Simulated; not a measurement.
# Collinear magnetic orders of hypothetical GdGe2Os2, part 2 of 2

Wanted: the moments of hypothetical GdGe2Os2 and the energy of each order that was tried.

Plane-wave spin-polarised DFT; first run at PBE with U = 6 eV on Gd f; each input names its own settings.

So far, largest site moment (μB): step 4 (order 1, typed as ferro +) 7.12.

In doubt: couplings from runs with rigid moments are approximate, which bears on exchange couplings and what follows from them.

**5. Order 2, typed as antiferro q=(0,0,1/2) +−**

Level of this step: PBE with U = 6 eV on Gd f; plane-wave spin-polarised DFT, collinear, default PAW files, self-consistent single point.

Wavevectors q are in fractions of the reciprocal vectors of the first cell as typed.

Opposed moments come next; the k mesh has the same density, so that energies compare.

This order needs a doubled cell of 10 atoms.

File input.yaml:

```yaml
crystal:
  lattice:
    - [-2.12702343, 2.12702343, 5.04322501]
    - [2.12702343, -2.12702343, 5.04322501]
    - [4.25404686, 4.25404686, -10.08645002]
  atoms:
    - { symbol: Gd, position: [0.0, 0.0, 0.0], spin: 7.0 }
    - { symbol: Gd, position: [0.0, 0.0, 0.5], spin: -7.0 }
    - { symbol: Os, position: [0.25, 0.75, 0.25] }
    - { symbol: Os, position: [0.25, 0.75, 0.75] }
    - { symbol: Os, position: [0.75, 0.25, 0.25] }
    - { symbol: Os, position: [0.75, 0.25, 0.75] }
    - { symbol: Ge, position: [0.62681486, 0.62681486, 0.0] }
    - { symbol: Ge, position: [0.62681486, 0.62681486, 0.5] }
    - { symbol: Ge, position: [0.37318514, 0.37318514, 0.0] }
    - { symbol: Ge, position: [0.37318514, 0.37318514, 0.5] }
magnetization:
  spin_polarized: true
kpoints:
  mp_grid: { grid: [14, 14, 7] }
hamiltonian:
  xc: pbe
  hubbard: { sites: [{ species: Gd, l: f, u_eff: 6.0 }] }
scf:
  occupations: { method: fermi_dirac, width: 0.05 }
  lower_state_search: "off"
checkpoint:
  write: ground.run
  compress: false
  write_wavefunctions: false
  write_every: 100000
```

Started as:

```console
dft run input.yaml --threads 2 --pin off --max-ram 5120MiB --backend cpu --events-out ev --progress --plain --runs-dir out
```

Numbers of over 12 decimals in the logs are rounded to 6 here.

The log of the run:

```text
[...]
Crystal: 10 atoms, lattice volume = 182.534 Å³
Basis set: ecut = 420 eV, 3535 PW (Γ)
Bands: 102, of which v1, the nominal top of the filled ones, is band 78 counted from 1 (77 counted from 0)
Symmetry: 8 space group operations
[...]
k-points: 228 of 1372
[...]
Starting moments: Σ|m| = 14 μB on 2 of 10 sites
Starting magnetic order: antiferromagnet; a translation exchanges its spin sublattices: spin-degenerate at every k-point
[...]
SCF iter   1: F=—  HF=-81380.912297 eV  |F-HF|=—  |Δ(HF+E_count)|=         —  Δρ=1.64e-1 (↑1.64e-1 ↓1.64e-1)  dr2=5.54e0  dr2_m=4.38e1  M=0.000 μB ∫|m|=15.338 μB  β_m=1.00  ethr=3.10e-3  ⟨swp⟩=6.1  Hψ=72848  notcnv=0  defer=493
[...]
SCF iter  17: F=-81385.865028 eV  HF=-81385.865028 eV  |F-HF|=4.22e-10  |Δ(HF+E_count)|=   1.60e-9  Δρ=2.27e-7 (↑2.27e-7 ↓2.27e-7)  dr2=6.92e-10  dr2_m=9.86e-12  M=0.000 μB ∫|m|=14.511 μB  ethr=1.67e-12  ⟨swp⟩=1.6  Hψ=60468  notcnv=0
SCF 1 converged in 17 iterations: F = -81385.865028 eV  dr2 = 6.92e-10
[...]
SCF converged after 17 iterations
[...]
the last check of whether an eigenvalue changes by more than its tolerance under the output density was not made (no_room)
Magnetization: 0.0000 μB (78.0000 up, 78.0000 down)
Absolute magnetization: 14.5153 μB (∫|ρ↑−ρ↓|, with the PAW one-centre terms)
[...]
Per-site moments (μB) at R_I (Å): [(7.098304, 1.348350), (-7.098304, 1.348350), (3.158131241846627e-17, 1.016127), (-3.2442652116159163e-16, 1.016127), (-1.404066976202962e-16, 1.016127), (-7.034502582392435e-17, 1.016127), (-0.00074222, 1.016127), (0.00074222, 1.016127), (-0.00074222, 1.016127), (0.00074222, 1.016127)]
Free energy (F): -81385.865028 eV
[...]
Internal energy: -81385.814530 eV  (E = F + TS)
E sigma→0 (E₀):  -81385.839779 eV
Entropy (-TS):   -0.050498 eV (-5.050 meV/atom)
Fermi energy:    16.733785 eV
[...]
Occupation matrices written to <dir>
```

It took 3.9 min on 2 threads of Arm Neoverse V2, shared host; peak memory 4.6 GiB.

Site moment by atom:

```csv
atom,site moment (μB)
Gd1,7.10
Gd2,-7.10
Os3,0.00
Os4,0.00
Os5,0.00
Os6,0.00
Ge7,0.00
Ge8,0.00
Ge9,0.00
Ge10,0.00
```

The run ends antiferromagnetic, with moments up to 7.10 μB, 0.953 meV an atom above the first run in free energy.

**6. Start 3: antiferro q=(0,1/2,0) +−**

This order needs a doubled cell of 10 atoms.

This run holds the same structure in another cell (b 5.872 → 11.744 Å, c 11.744 → 5.872 Å).

input.yaml, the sections that differ from step 5:

```yaml
crystal:
  lattice:
    - [-2.12702343, 2.12702343, 5.04322501]
    - [4.25404686, -4.25404686, 10.08645002]
    - [2.12702343, 2.12702343, -5.04322501]
  atoms:
    - { symbol: Gd, position: [0.0, 0.0, 0.0], spin: 7.0 }
    - { symbol: Gd, position: [0.0, 0.5, 0.0], spin: -7.0 }
    - { symbol: Os, position: [0.25, 0.375, 0.5] }
    - { symbol: Os, position: [0.25, 0.875, 0.5] }
    - { symbol: Os, position: [0.75, 0.125, 0.5] }
    - { symbol: Os, position: [0.75, 0.625, 0.5] }
    - { symbol: Ge, position: [0.62681486, 0.31340743, 0.0] }
    - { symbol: Ge, position: [0.62681486, 0.81340743, 0.0] }
    - { symbol: Ge, position: [0.37318514, 0.18659257, 0.0] }
    - { symbol: Ge, position: [0.37318514, 0.68659257, 0.0] }
kpoints:
  mp_grid: { grid: [14, 7, 14] }
# magnetization, hamiltonian, scf, checkpoint: as in step 5
```

The log of the run:

```text
Gd: projections on atomic orbitals take those of the free atom [Kr 4d10] 4f7 5s2 5p6 5d1 6s2, of charge +0.00 (hamiltonian.pseudopotentials.projection_atoms); the dataset's partial waves leave at most 2.5e-4 of an orbital's norm unspanned inside its sphere
Os: projections on atomic orbitals take those of the free atom [Kr 4d10 4f14] 5s2 5p6 5d6 6s2, of charge +0.00 (hamiltonian.pseudopotentials.projection_atoms); the dataset's partial waves leave at most 7.8e-5 of an orbital's norm unspanned inside its sphere
[...]
with nothing else changed it takes a maximum of at least 6.71 GiB, with nothing to spare, and 7.38 GiB leaves up to a tenth: --max-ram 7.38GiB where that set the maximum, else more of the term that did, and with no share typed, where 7.38 GiB is over 0.88 of the host's memory or its container's limit, a share of 0.88 or more that holds the maximum too (--max-ram-frac F), where one does; The budget is ten elevenths of [...]
```

The job ended after 14 s (2 threads; peak memory 2.6 GiB).

The run ended with an error.

The program's message: “Error: memory limit exceeded: the `cold-start seed` phase needs 6.70 GiB against the run's memory maximum of 5.00 GiB; largest carriers: wavefunctions 4.03 GiB, hubbard atomic tables 2.18 GiB, unmodel …”

The program's reason: memory limit exceeded: the `cold-start seed` phase needs 6.70 GiB against the run's memory maximum of 5.00 GiB.

**7. Order 4, typed as antiferro q=(1/2,1/2,1/2) +−**

A self-consistent run from these starting moments shows which magnetic state they lead to.

This order needs a doubled cell of 10 atoms.

This run holds the same structure in another cell (a 5.872 → 11.744 Å, b 5.872 → 10.086 Å, c 11.744 → 4.254 Å, α 137.5 → 90.0°, β 137.5 → 68.8°, γ 61.6 → 30.8°).

input.yaml, the sections that differ from step 6:

```yaml
crystal:
  lattice:
    - [-4.25404686, 4.25404686, 10.08645002]
    - [0.0, 0.0, 10.08645002]
    - [0.0, 4.25404686, 0.0]
  atoms:
    - { symbol: Gd, position: [0.0, 0.0, 0.0], spin: 7.0 }
    - { symbol: Gd, position: [0.5, 0.0, 0.0], spin: -7.0 }
    - { symbol: Os, position: [0.5, 0.75, 0.5] }
    - { symbol: Os, position: [0.0, 0.75, 0.5] }
    - { symbol: Os, position: [0.0, 0.25, 0.5] }
    - { symbol: Os, position: [0.5, 0.25, 0.5] }
    - { symbol: Ge, position: [0.0, 0.62681486, 0.0] }
    - { symbol: Ge, position: [0.5, 0.62681486, 0.0] }
    - { symbol: Ge, position: [0.0, 0.37318514, 0.0] }
    - { symbol: Ge, position: [0.5, 0.37318514, 0.0] }
kpoints:
  mp_grid: { grid: [7, 14, 14] }
# magnetization, hamiltonian, scf, checkpoint: as in step 6
```

The log of the run:

```text
[...]
Crystal: 10 atoms, lattice volume = 182.534 Å³
Basis set: ecut = 420 eV, 3529 PW (Γ), FFT grids on a1−a2−a3, a2, a3
Bands: 102, of which v1, the nominal top of the filled ones, is band 78 counted from 1 (77 counted from 0)
Symmetry: 16 space group operations
[...]
k-points: 144 of 1372
[...]
Starting moments: Σ|m| = 14 μB on 2 of 10 sites
[...]
Free energy (F): -81385.858110 eV
[...]
Internal energy: -81385.806911 eV  (E = F + TS)
E sigma→0 (E₀):  -81385.832511 eV
Entropy (-TS):   -0.051199 eV (-5.120 meV/atom)
Fermi energy:    16.734781 eV
[...]
Occupation matrices written to <dir>
[key lines of the parts left out:]
SCF converged after 15 iterations
Magnetization: 0.0000 μB (78.0000 up, 78.0000 down)
```

The job ended after 2.4 min (2 threads; peak memory 3.7 GiB).

The run ends antiferromagnetic, with moments up to 7.08 μB, 1.64 meV an atom above the first run in free energy.

**8. Ranking**

Lowest of the starts tried; no proof of the ground state. Ranking, by row:

```csv
typed order,final state,order kept,energy over the lowest (meV an atom),energy (meV a magnetic atom),largest moment (μB),net moment (μB a cell),atoms
ferro +,ferromagnetic,yes,0,0,7.116,7.178,5
"antiferro q=(0,0,1/2) +-",antiferromagnetic,yes,0.953,4.764,7.098,0,10
"antiferro q=(1/2,1/2,1/2) +-",antiferromagnetic,yes,1.644,8.222,7.085,0,10
```

**9. Against a Heisenberg model**

Couplings from a run on the lowest state (rigid moments), for some of the shells:

```
 pair  distance (Å)  mean J (meV)  range within the shell (meV)
Gd–Gd          4.25         0.103                             0
Gd–Gd          5.87         0.450                             0
Gd–Gd          6.02       -0.0650                             0
Gd–Gd          8.41        0.0146                             0
Gd–Gd          8.51      -0.00713                             0
Gd–Gd          9.51      -0.00132                             0
Gd–Gd         10.09         0.171                             0
Gd–Gd         10.34       -7.3e-4                             0
```

With E = −Σ J e·e over ordered pairs, summed pair by pair out to 11.74 Å, the orders cost (meV a magnetic atom):

```csv
typed order,self-consistent,from the couplings
ferro +,0.0,0.0
"antiferro q=(0,0,1/2) +-",4.8,4.5
"antiferro q=(1/2,1/2,1/2) +-",8.2,7.7
```

**10. Summary of results**

```json
{"lowest state found": "ferromagnetic (typed ferro +)", "largest site moment in that state": "7.12 μB", "net moment a cell in that state": "7.18 μB", "next state": "antiferromagnetic, 4.76 meV a magnetic atom higher"}
```

**Reading.** Of the runs that finished, the ferromagnetic state from the start «ferro +» lies lowest, with moments up to 7.12 μB, 4.8 meV a magnetic atom below the next, an antiferromagnetic state. The moments on Gd change by no more than 1 % between the orders, so they keep their size. A coupling run on the lowest state with moments reads a negative rotation (-0.33 meV a cell at q = (0.07, -0.14, 0.14) of its cell, a point of a coarse mesh), so another order, collinear or not, may lie lower; for orders in the ranking the self-consistent energies outweigh this reading. The couplings rank the orders as the self-consistent runs do; the largest miss is 0.562 meV, on an order at 8.22 meV. Not in the ranking, since the run did not finish: «antiferro q=(0,1/2,0) +−». Over both relaxations the volume changed by +10.9 %. The shortest Gd–Gd distance went from 4.02 to 4.25 Å.

**Limits.** Only free energies at a smearing of 0.05 eV are compared; with states at the Fermi level the differences shift at zero width. Only the starts of this study were tried, which is no proof of the ground state: further patterns and wavevectors are not in the ranking. The program's own search for lower states was off in the run that this rests on. The 4f shell is half filled, so it carries no orbital moment to first order.

[Logs and program files are shortened in this print: banners, set-up blocks, solver, clock and traceback lines can be left out without a mark of their own.]

[Logs are printed without paths, hosts, clocks, repeated set-up lines and the standing remarks that a program may print on its own settings, such as how far it seeks lower states.]

[Hosts, paths, dates, database ids (printed as entryN), source tags and the programs' standing remarks are cut or masked in the printed files.]

[Where a cell is said to come from a database of computed structures, the database is the Materials Project.]
